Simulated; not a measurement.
## AlAs (F-43m): top mode with the field, highest of q along x, y and z against volume, fitted and tested on a withheld row

System: AlAs (F-43m), 1 Al and 1 As in the cell. From the study “Phonons of AlAs (F-43m) against volume”.

Method: DFT PBE, scalar-relativistic, plane waves, PAW; PAW set soft_1. Settings shared by all rows: cutoff 420 eV. With the field response the log warns that the k mesh is coarse for the force constants too, so the frequencies are to be taken as unconverged. These are harmonic frequencies at zero temperature: anharmonic shifts, linewidths and thermal expansion are left out. Only the zone centre was solved, so an instability at another wavevector cannot show here.

Each row is one cell with its response, relaxed at fixed volume as far as symmetry leaves anything free; energies are extrapolated to zero smearing, and E0 is that at rest; shape and atoms are relaxed in each cell where symmetry leaves them free.

Results; the value marked ? is withheld:

```
volume (Å³/atom)  top mode with the field, highest of q along x, y and z (cm⁻¹)
          21.143                                                         424.40
          21.613                                                         415.09
          22.083                                                         406.13
          22.553                                                         397.51
          23.023                                                              ?
          23.257                                                         385.15
          23.492                                                         381.17
          23.962                                                         373.40
          24.432                                                         365.89
          24.902                                                         358.59
```

Q: Choose a law, fit it, and give the withheld top mode with the field, highest of q along x, y and z (volume = 23.023 Å³/atom).

**Law.** A mode with a constant Grüneisen parameter γ obeys ln ω = const − γ ln V, a straight line in u = ln(V/23.257). In symbols, ln ω = c0 + c1 u, with top mode with the field, highest of q along x, y and z in cm⁻¹.

**Fit.** Least squares on 9 rows: the means are -0.0103997 for u and 5.9639 for ln ω; the sums about the means are Sxx = 0.0252033 and Sxy = -0.0259375. So c1 = Sxy/Sxx = -1.0291 and c0 = 5.9639 − c1 × (-0.0103997) = 5.9532.

```
volume (Å³/atom)          u    ln ω  computed      fit  computed − fit
          21.143  -0.095297  6.0507    424.40  424.652          -0.252
          21.613  -0.073311  6.0285    415.09  415.152          -0.062
          22.083  -0.051798  6.0067    406.13  406.062           0.068
          22.553  -0.030738  5.9852    397.51  397.356           0.154
          23.257          0  5.9536    385.15  384.983           0.167
          23.492   0.010054  5.9432    381.17  381.021           0.149
          23.962   0.029863  5.9227    373.40  373.332           0.068
          24.432   0.049288  5.9023    365.89  365.943          -0.053
          24.902   0.068342  5.8822    358.59  358.837          -0.247
```

The slope gives γ = −c1 = 1.03: the frequency falls as the cell expands.

**Prediction.** At volume = 23.023 Å³/atom, u = -0.010112, the fit gives ln ω = 5.9636, so the law predicts 389.010 cm⁻¹. The computed value is 389.19 cm⁻¹, 0.180 above the prediction (under 0.1 % of it). The row lies between fitted rows, so this is an interpolation.

Wall times in the study that this comes from, which may hold more runs than are used here (PBE, AlAs, 2 atoms, cutoff 420 eV), all on 4 threads of Arm Neoverse V1, shared host:

| run | k-mesh | runs | wall time |
| --- | --- | --- | --- |
| cell relaxation | 8×8×8 | 1 | 2.7 s |
| cell relaxation | 12×12×12 | 1 | 2.9 s |
| DFPT phonons and Raman tensors | 12×12×12 | 1 | 2.2 min |
| SCF | 12×12×12 | 9 | 1.1 to 1.2 s each |
| DFPT phonons | 12×12×12 | 9 | 34 to 39 s each |

[Logs are printed without paths, hosts, clocks, repeated set-up lines and the standing remarks that a program may print on its own settings, such as how far it seeks lower states.]

[Hosts, paths, dates, database ids (printed as entryN), source tags and the programs' standing remarks are cut or masked in the printed files.]
